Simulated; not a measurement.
# Bands by layer and vacuum level of the (100) face of CsCl-type ScCd (slab Sc3Cd2), part 3 of 4

Aim: the bands that angle-resolved photoemission would see on the (100) face of CsCl-type ScCd (slab Sc3Cd2), and the vacuum level.

DFT, PBEsol, plane-wave PAW, default files, scalar-relativistic (the session's first sound run).

So far. Step 2 (The crystal that the slab is cut from): At -2.5 GPa the cell is away from the equilibrium volume of this level: left free, it would shrink. Step 4 (Bands by layer): The largest force component on a free atom is 0.010 eV/Å, so the atoms are at rest for these settings too. At the Fermi level the DOS is 8.56 states/eV a cell, and on the broadened curves Sc 3d holds 85 % of the total there.

## (5) With spin–orbit coupling

This step: DFT, PBEsol, plane-wave PAW, default files, with spin-orbit coupling.

Spin–orbit coupling splits and shifts levels of heavy atoms, so the bands are solved again with spinors.

Contents of input.yaml:

```yaml
crystal:
  lattice:
    - [3.52625559, 0.0, 0.0]
    - [0.0, 3.52625559, 0.0]
    - [0.0, 0.0, 20.05251118]
  atoms:
    - { symbol: Sc, position: [0.5, 0.5, 0.6640028661] }
    - { symbol: Cd, position: [1.0, 1.0, 0.5868798898] }
    - { symbol: Sc, position: [0.5, 0.5, 0.5] }
    - { symbol: Cd, position: [1.0, 1.0, 0.4131201102] }
    - { symbol: Sc, position: [0.5, 0.5, 0.3359971339] }
kpoints:
  mp_grid: { grid: [10, 10, 1] }
  band_path:
    path: [[0.5, 0.5, 0.0], [0.0, 0.0, 0.0], [0.5, 0.0, 0.0], [0.5, 0.5, 0.0]]
    npoints: 20
scf:
  occupations: { method: fermi_dirac, width: 0.05 }
  n_extra_bands: 16
hamiltonian:
  xc: pbesol
  pseudopotentials: { kind: paw_fr }
output:
  forces: true
  write_potential: true
  volumetric_format: []
  fatbands: true
magnetization:
  noncollinear: true
  spin_orbit: true
```

Command:

```console
$ dft run input.yaml --threads 4 --pin off --max-ram 8192MiB --backend cpu --events-out ev --progress --plain --runs-dir out
```

Numbers of over 12 decimals in the logs are rounded to 6 here.

The log of the run:

```text
[...]
non-collinear run that drives no moment, with spin-orbit: no starting moment large enough to seed its density (crystal.atoms[].spin), no starting occupations that ask for one, no magnetisation constraint and no magnetic field, so the semilocal B_xc is pinned to zero
Crystal: 5 atoms, lattice volume = 249.343 Å³
Basis set: ecut = 420 eV, 4847 PW (Γ), exchange–correlation on 48×48×270 points (8 copies of the dense FFT grid, shifted against one another)
Bands: 89, of which v1, the nominal top of the filled ones, is band 73 counted from 1 (72 counted from 0)
Symmetry: 16 space group operations + 16 with time reversal
[...]
k-points: 21 of 100
Projection manifold: j_resolved (fully-relativistic pseudo-atomic orbitals)
[...]
SCF iter   1: F=—  HF=-22708.836027 eV  |F-HF|=—  |Δ(HF+E_count)|=         —  Δρ=3.52e-2  dr2=1.82e1  dr2_m=0.00e0 (ungated)  ethr=3.10e-3  |M|=0.00e0 ∫|m|=0.00e0 μB  |m|>n=0.0e0 m-floor=0.0e0 τ_xc=0.0e0  β_m=1.00  ⟨swp⟩=9.5  Hψ=9882  notcnv=0  defer=15
[...]
spin=Noncollinear: LDOS preconditioning applied to the charge; magnetization (m_x, m_y, m_z) channels mix plain (no charge-response kernel on spin).
SCF iter   2: F=—  HF=-22708.138095 eV  |F-HF|=—  |Δ(HF+E_count)|=   6.98e-1  Δρ=3.66e-2  dr2=1.51e1  dr2_m=0.00e0 (ungated)  ethr=3.10e-3  |M|=0.00e0 ∫|m|=0.00e0 μB  |m|>n=0.0e0 m-floor=0.0e0 τ_xc=0.0e0  β_m=0.73  ⟨swp⟩=5.7  Hψ=4900  notcnv=0  defer=35
[...]
SCF iter  11: F=-22706.757485 eV  HF=-22706.757485 eV  |F-HF|=4.31e-8  |Δ(HF+E_count)|=   8.73e-8  Δρ=2.93e-6  dr2=5.29e-8  dr2_m=0.00e0 (ungated)  ethr=1.37e-10  |M|=0.00e0 ∫|m|=0.00e0 μB  |m|>n=0.0e0 m-floor=0.0e0 τ_xc=0.0e0  ⟨swp⟩=16.4  Hψ=13348  notcnv=0
SCF 1 converged in 11 iterations: F = -22706.757485 eV  dr2 = 5.29e-8
[...]
SCF converged after 11 iterations
Magnetization: |M| = 0.0000 μB,  M = (+0.0000, +0.0000, +0.0000) μB
Absolute magnetization: 0.0000 μB (∫|m|)
  site 0: m = (+0.0000, +0.0000, +0.0000) μB, |m| = 0.0000 μB  (R = 1.21 Å)
  site 1: m = (+0.0000, +0.0000, +0.0000) μB, |m| = 0.0000 μB  (R = 1.21 Å)
  site 2: m = (+0.0000, +0.0000, +0.0000) μB, |m| = 0.0000 μB  (R = 1.25 Å)
  site 3: m = (+0.0000, +0.0000, +0.0000) μB, |m| = 0.0000 μB  (R = 1.21 Å)
  site 4: m = (+0.0000, +0.0000, +0.0000) μB, |m| = 0.0000 μB  (R = 1.21 Å)
Free energy (F): -22706.757485 eV
[...]
Internal energy: -22706.682767 eV  (E = F + TS)
E sigma→0 (E₀):  -22706.720126 eV
Entropy (-TS):   -0.074718 eV (-14.944 meV/atom)
Fermi energy:    3.750044 eV
[...]
--- Forces (eV/Å), atoms counted from 1 ---
  atom   1  Sc    -0.00000000    -0.00000000    -0.00441755
  atom   2  Cd     0.00000000     0.00000000     0.01129594
  atom   3  Sc     0.00000000     0.00000000     0.00000000
  atom   4  Cd     0.00000000    -0.00000000    -0.01129594
  atom   5  Sc    -0.00000000    -0.00000000     0.00441755
  max |Σ_I F_I| component: 5.50e-27 eV/Å
--- Band table (eV; the first three rows and the last of 21) ---
  k-point 0: bands = [... 69 lower, 3.6757, 3.7593, 3.7593, 3.7612, 3.7612, 3.8110, 3.8110, 3.8979, ... 12 higher]
  k-point 1: bands = [... 69 lower, 3.6967, 3.7406, 3.7406, 3.7727, 3.7727, 3.8097, 3.8097, 3.9145, ... 12 higher]
  k-point 2: bands = [... 69 lower, 3.3309, 3.6711, 3.6711, 3.7699, 3.7699, 3.8831, 3.8831, 3.9703, ... 12 higher]
  k-point 20: bands = [... 69 lower, 2.3513, 2.4838, 2.4838, 2.5298, 2.5298, 3.9493, 3.9493, 4.8438, ... 12 higher]
```

Elapsed: 2.7 min, on 4 threads of Arm Neoverse V2, shared host; peak memory 2.3 GiB.

This step gave:

```yaml
free_energy: -22706.7575 eV
energy_at_zero_smearing: -22706.7201 eV
smearing_term_ts: 0.07472 eV
fermi_energy: 3.750 eV
work_function_upper_face: 3.153 eV
work_function_lower_face: 3.153 eV
```

The electronic bands at the labelled points (eV, zero at the Fermi level; # counts the bands kept):

| point | #9 | #10 | #11 | #12 | #13 | #14 | #15 | #16 |
| --- | --- | --- | --- | --- | --- | --- | --- | --- |
| M | -1.40 | -1.40 | -1.27 | -1.27 | -1.22 | -1.22 | 0.20 | 0.20 |
| halfway | -0.51 | -0.51 | -0.48 | -0.48 | -0.40 | -0.40 | 0.29 | 0.29 |
| Γ | -0.07 | -0.07 | 0.01 | 0.01 | 0.01 | 0.01 | 0.06 | 0.06 |
| halfway | -0.80 | -0.80 | -0.21 | -0.21 | 0.04 | 0.04 | 0.19 | 0.19 |
| X | -0.43 | -0.43 | -0.08 | -0.08 | -0.06 | -0.06 | 0.15 | 0.15 |
| halfway | -0.89 | -0.89 | -0.53 | -0.53 | -0.19 | -0.19 | 0.41 | 0.41 |
| M | -1.40 | -1.40 | -1.27 | -1.27 | -1.22 | -1.22 | 0.20 | 0.20 |

The two runs compared:

| quantity | this run | base run | difference |
| --- | --- | --- | --- |
| work function, upper face (eV) | 3.1526 | 3.1498 | 0.00280 |
| work function, lower face (eV) | 3.1526 | 3.1498 | 0.00280 |

Of the bands kept, 4 cross the Fermi level on this path (spinor bands, one electron each).

## (6) A slab without images along the normal

This step: DFT, PBEsol, plane-wave PAW, default files, scalar-relativistic.

Cutting the Coulomb interaction along the normal removes the images by another route.

Contents of input.yaml:

```yaml
crystal:
  lattice:
    - [3.52625559, 0.0, 0.0]
    - [0.0, 3.52625559, 0.0]
    - [0.0, 0.0, 20.05251118]
  atoms:
    - { symbol: Sc, position: [0.5, 0.5, 0.6640028661] }
    - { symbol: Cd, position: [1.0, 1.0, 0.5868798898] }
    - { symbol: Sc, position: [0.5, 0.5, 0.5] }
    - { symbol: Cd, position: [1.0, 1.0, 0.4131201102] }
    - { symbol: Sc, position: [0.5, 0.5, 0.3359971339] }
  periodic: [true, true, false]
kpoints:
  mp_grid: { grid: [10, 10, 1] }
scf:
  occupations: { method: fermi_dirac, width: 0.05 }
  n_extra_bands: 8
hamiltonian:
  xc: pbesol
  pseudopotentials: { kind: paw }
output:
  forces: true
  write_potential: true
  volumetric_format: []
  dos:
    projected: true
    de: 0.05
    e_range: [-30, 12]
    method: { smearing: { sigma: 0.15, scheme: gaussian } }
```

The log of the run:

```text
Warning: crystal.periodic: the lattice vector that does not repeat stood 0.000° off the slab's normal, 20.053 Å along it as the deck builds it. The run solves the slab on a vector along the normal, 36.955 Å long, with every atom where it was (on the deck's vector they left 13.48 Å outside them, and the widest stretch free of ions among them is 1.74 Å). A fractional position that the run reports is one of the run's ce [...]
crystal.periodic: the lattice vector that does not repeat stood 0.000° off the slab's normal, 20.053 Å along it as the deck builds it. The run solves the slab on a vector along the normal, 36.955 Å long, with every atom where it was (on the deck's vector they left 13.48 Å outside them, and the widest stretch free of ions among them is 1.74 Å). A fractional position that the run reports is one of the run's cell, which [...]
[...]
Crystal: 5 atoms, lattice volume = 459.512 Å³
Basis set: ecut = 420 eV, 8967 PW (Γ), exchange–correlation on 48×48×500 points (8 copies of the dense FFT grid, shifted against one another)
Bands: 45, of which v1, the nominal top of the filled ones, is band 37 counted from 1 (36 counted from 0)
Symmetry: 16 space group operations
[...]
k-points: 21 of 100
[...]
SCF iter   1: F=—  HF=-22701.315092 eV  |F-HF|=—  |Δ(HF+E_count)|=         —  Δρ=3.43e-3  dr2=8.29e-2  ethr=1.77e-3  ⟨swp⟩=11.7  Hψ=5125  notcnv=0
[...]
SCF iter   8: F=-22701.307485 eV  HF=-22701.307485 eV  |F-HF|=1.31e-7  |Δ(HF+E_count)|=   3.07e-7  Δρ=3.86e-6  dr2=9.91e-8  ethr=1.37e-10  ⟨swp⟩=15.1  Hψ=9664  notcnv=0
SCF 1 converged in 8 iterations: F = -22701.307485 eV  dr2 = 9.91e-8
[...]
WARN: The input density's exchange-correlation potential varies sharply where the density is thin. Do not read a vacuum level from v_tot or v_xc, or from such a field of the output density. On a cell that repeats whose density bears no net charge and no dipole along the vacuum's axis use v_es (v_loc + v_h of the components); under efield.dipole_correction with no amplitude use v_es + v_field, which holds any external [...]
SCF converged after 8 iterations
Free energy (F): -22701.307485 eV
[...]
Internal energy: -22701.232622 eV  (E = F + TS)
E sigma→0 (E₀):  -22701.270054 eV
Entropy (-TS):   -0.074864 eV (-14.973 meV/atom)
Fermi energy:    -3.147014 eV
[...]
--- Forces (eV/Å), atoms counted from 1 ---
  atom   1  Sc     0.00000000     0.00000000     0.00259050
  atom   2  Cd     0.00000000     0.00000000     0.00962801
  atom   3  Sc     0.00000000     0.00000000     0.00000000
  atom   4  Cd    -0.00000000     0.00000000    -0.00962801
  atom   5  Sc     0.00000000     0.00000000    -0.00259050
  max |Σ_I F_I| component: 4.34e-19 eV/Å
--- Band table (eV; the first three rows and the last of 21) ---
  k-point 0: bands = [... 33 lower, -4.5890, -3.2209, -3.1382, -3.1362, -3.0856, -3.0001, -2.9909, -2.3041, ... 4 higher]
  k-point 1: bands = [... 33 lower, -4.5310, -3.1995, -3.1572, -3.1247, -3.0870, -2.9830, -2.9492, -2.3045, ... 4 higher]
  k-point 2: bands = [... 33 lower, -4.3838, -3.5651, -3.2247, -3.1282, -3.0132, -2.9267, -2.7775, -2.2194, ... 4 higher]
  k-point 20: bands = [... 33 lower, -4.7897, -4.4768, -4.4768, -4.3772, -2.9496, -2.0535, -1.9221, -1.9221, ... 4 higher]
  the weakly bound empty levels are not read free of the cell's end (no_gap_told)
```

It took 8.3 s on 4 threads; peak memory 1.1 GiB.

Numbers from this step:

```yaml
free_energy: -22701.3075 eV
energy_at_zero_smearing: -22701.2701 eV
smearing_term_ts: 0.07486 eV
fermi_energy: -3.147 eV
dos_at_the_fermi_level: 8.561 states/eV/cell
work_function_upper_face: 3.147 eV
work_function_lower_face: 3.147 eV
```

Maxima picked by a test of local sharpness, so broad peaks and shoulders can be missing; peaks within 0.45 eV of a curve's cut are left out. Valence peaks, by row:

| photon energy (eV) | binding energy (eV) | height (% of the maximum within 13 eV) | main shell | its share (%) |
| --- | --- | --- | --- | --- |
| 21.2 | 8.65 | 100 | Cd 4d | 96.55 |
| 21.2 | 3.4 | 7.666 | Sc 3d | 92.66 |
| 21.2 | 1.1 | 41.46 | Sc 3d | 97.25 |
| 21.2 | 0.15 | 50.93 | Sc 3d | 98.56 |
| 150 | 28.75 | 225.2 | Sc 3p | 99.9 |
| 150 | 8.65 | 100 | Cd 4d | 96.14 |
| 150 | 3.4 | 8.994 | Sc 3d | 79.38 |
| 150 | 1.1 | 44.07 | Sc 3d | 93.46 |
| 150 | 0.15 | 52.73 | Sc 3d | 97.48 |
| 1487 | 28.75 | 27.32 | Sc 3p | 99.8 |
| 1487 | 8.65 | 100 | Cd 4d | 99.88 |
| 2150 | 28.75 | 26.89 | Sc 3p | 99.77 |
| 2150 | 8.65 | 100 | Cd 4d | 99.86 |
| 9252 | 28.75 | 32.57 | Sc 3p | 99.42 |
| 9252 | 8.65 | 100 | Cd 4d | 99.34 |
| 9252 | 4.8 | 7.185 | Cd 5s | 78.88 |
| 9252 | 4.1 | 7.548 | Cd 5s | 85.51 |
| 9252 | 1.2 | 5.132 | Sc 4s | 42.29 |

From the Fermi level. The planar mean, electrostatic potential by z:

| z (Å) | planar mean, electrostatic potential (eV) |
| --- | --- |
| 0 | 3.15 |
| 1 | 3.15 |
| 2 | 3.14 |
| 3 | 3.13 |
| 4 | 3.01 |
| 5 | 2.20 |
| 6 | -2.59 |
| 7 | -8.55 |
| 8 | -5.69 |
| 9 | -3.68 |
| 10 | -9.65 |
| 11 | -3.59 |
| 12 | -5.78 |
| 13 | -8.13 |
| 14 | -3.13 |
| 15 | 2.10 |
| 16 | 2.99 |
| 17 | 3.13 |
| 18 | 3.14 |
| 19 | 3.15 |
| 20 | 3.15 |
| 21 | 3.15 |
| 22 | 3.15 |
| 23 | 3.15 |
| 24 | 3.15 |
| 25 | 3.15 |
| 26 | 3.15 |
| 27 | 3.15 |
| 28 | 3.15 |
| 29 | 3.15 |
| 30 | 3.15 |
| 31 | 3.15 |
| 32 | 3.15 |
| 33 | 3.15 |
| 34 | 3.15 |
| 35 | 3.15 |
| 36 | 3.15 |

Spectra as before, but with a recipe of its own (widths, and in some runs the light), which changes peak heights and what is resolved: Gaussian 0.2 eV, Lorentzian 0.2 eV plus 0.03 times the binding energy, unpolarised light, analyser at 54.7°, emission 30° from the normal, Fermi edge at 77 K; some photon energies differ too.

Side by side:

| quantity | this run | base run | difference |
| --- | --- | --- | --- |
| work function, upper face (eV) | 3.1469 | 3.1498 | -0.00290 |
| work function, lower face (eV) | 3.1469 | 3.1498 | -0.00290 |
| DOS at the Fermi level (states/eV/cell) | 8.5611 | 8.5582 | 0.00290 |

The work function move by 0.00 eV at most against the base run, so this change doesn't matter for them.

## (7) Constant-energy maps

Analysers record intensity over the zone at fixed energy, so the same weights are taken on a square grid of wave vectors.

input.yaml: that of step 6 with these lines changed.

```diff
@@ -11,3 +11,2 @@
     - { symbol: Sc, position: [0.5, 0.5, 0.3359971339] }
-  periodic: [true, true, false]
 kpoints:
@@ -24,6 +23,18 @@
   volumetric_format: []
-  dos:
-    projected: true
-    de: 0.05
-    e_range: [-30, 12]
-    method: { smearing: { sigma: 0.15, scheme: gaussian } }
+  eigenstates:
+    kpoints:
+      - [0.3798508, 0.3798508, 0.0]
+      - [0.4573694, 0.3798508, 0.0]
+      - [-0.4651119, 0.3798508, 0.0]
+      - [-0.3875933, 0.3798508, 0.0]
+      - [-0.3100746, 0.3798508, 0.0]
+      - [-0.232556, 0.3798508, 0.0]
+      # [... 37 more points ...]
+      - [0.0, -0.0775187, 0.0]
+      - [0.0, 0.0, 0.0]
+    e_range: [-3.0, 1.5]
+    unfold:
+      supercell_matrix: [[1, 0, 0], [0, 1, 0], [0, 0, 1]]
+      layers:
+        axis: 3
+        edges: [0.136521, 0.43484, 0.43494, 0.565059, 0.565159, 0.863478]
```

The log of the run:

```text
[...]
Crystal: 5 atoms, lattice volume = 249.343 Å³
Basis set: ecut = 420 eV, 4847 PW (Γ), exchange–correlation on 48×48×270 points (8 copies of the dense FFT grid, shifted against one another)
Bands: 45, of which v1, the nominal top of the filled ones, is band 37 counted from 1 (36 counted from 0)
Symmetry: 16 space group operations
[...]
k-points: 21 of 100
[...]
SCF iter   1: F=—  HF=-22701.321438 eV  |F-HF|=—  |Δ(HF+E_count)|=         —  Δρ=4.79e-3  dr2=9.45e-2  ethr=1.77e-3  ⟨swp⟩=7.6  Hψ=3602  notcnv=0
[...]
SCF iter   9: F=-22701.307558 eV  HF=-22701.307558 eV  |F-HF|=1.14e-8  |Δ(HF+E_count)|=   1.55e-7  Δρ=1.73e-6  dr2=9.84e-9  ethr=1.37e-10  ⟨swp⟩=11.2  Hψ=6298  notcnv=0
SCF 1 converged in 9 iterations: F = -22701.307558 eV  dr2 = 9.84e-9
[...]
SCF converged after 9 iterations
Free energy (F): -22701.307558 eV
[...]
Internal energy: -22701.232709 eV  (E = F + TS)
E sigma→0 (E₀):  -22701.270133 eV
Entropy (-TS):   -0.074849 eV (-14.970 meV/atom)
Fermi energy:    3.751665 eV
[...]
--- Forces (eV/Å), atoms counted from 1 ---
  atom   1  Sc     0.00000000     0.00000000     0.00267877
  atom   2  Cd     0.00000000     0.00000000     0.00975870
  atom   3  Sc     0.00000000     0.00000000     0.00000000
  atom   4  Cd     0.00000000     0.00000000    -0.00975870
  atom   5  Sc     0.00000000     0.00000000    -0.00267877
  max |Σ_I F_I| component: 8.67e-19 eV/Å
--- Band table (eV; the first three rows and the last of 21) ---
  k-point 0: bands = [... 33 lower, 2.3100, 3.6772, 3.7605, 3.7626, 3.8125, 3.9004, 3.9078, 4.5946, ... 4 higher]
  k-point 1: bands = [... 33 lower, 2.3681, 3.6988, 3.7415, 3.7741, 3.8114, 3.9171, 3.9495, 4.5948, ... 4 higher]
  k-point 2: bands = [... 33 lower, 2.5152, 3.3336, 3.6740, 3.7705, 3.8852, 3.9726, 4.1212, 4.6808, ... 4 higher]
  k-point 20: bands = [... 33 lower, 2.1090, 2.4219, 2.4219, 2.5216, 3.9491, 4.8453, 4.9768, 4.9768, ... 4 higher]
```

Elapsed: 7.4 s, on 4 threads; peak memory 0.79 GiB; 28 s of CPU time.

Numbers from this step:

* free energy: -22701.3076 eV
* smearing term TS: 0.07485 eV
* Fermi energy: 3.752 eV
* work function, upper face: 3.150 eV
* work function, lower face: 3.150 eV

A(k, E = +0.00 eV), top over kx and ky. Zero: Fermi level; centre [0, 0, 0]; axes [1, 0, 0], [0, 1, 0].

Ten even steps from '0' (0.20 eV⁻¹) to '9' (5.31 eV⁻¹):
```
00000011211000000
00000113431100000
00000113431100000
00000011211000000
00000011211000000
01100022322000110
11111267776211111
13311279997211331
24422379997322442
13311279997211331
11111267776211111
01100022322000110
00000011211000000
00000011211000000
00000113431100000
00000113431100000
00000011211000000
```
Columns: kx (Å⁻¹) from -1.10 to 1.10; rows upwards: ky (Å⁻¹) from -1.10 to 1.10.

(Part 3 of 4 ends here.)

[Logs are printed without paths, hosts, clocks, repeated set-up lines and the standing remarks that a program may print on its own settings, such as how far it seeks lower states.]

[Hosts, paths, dates, database ids (printed as entryN), source tags and the programs' standing remarks are cut or masked in the printed files.]

[Maps of the electrostatic potential energy from the program leave out the sawtooth potential of an applied field or a dipole correction, so their vacuum need not be flat; work functions include it.]
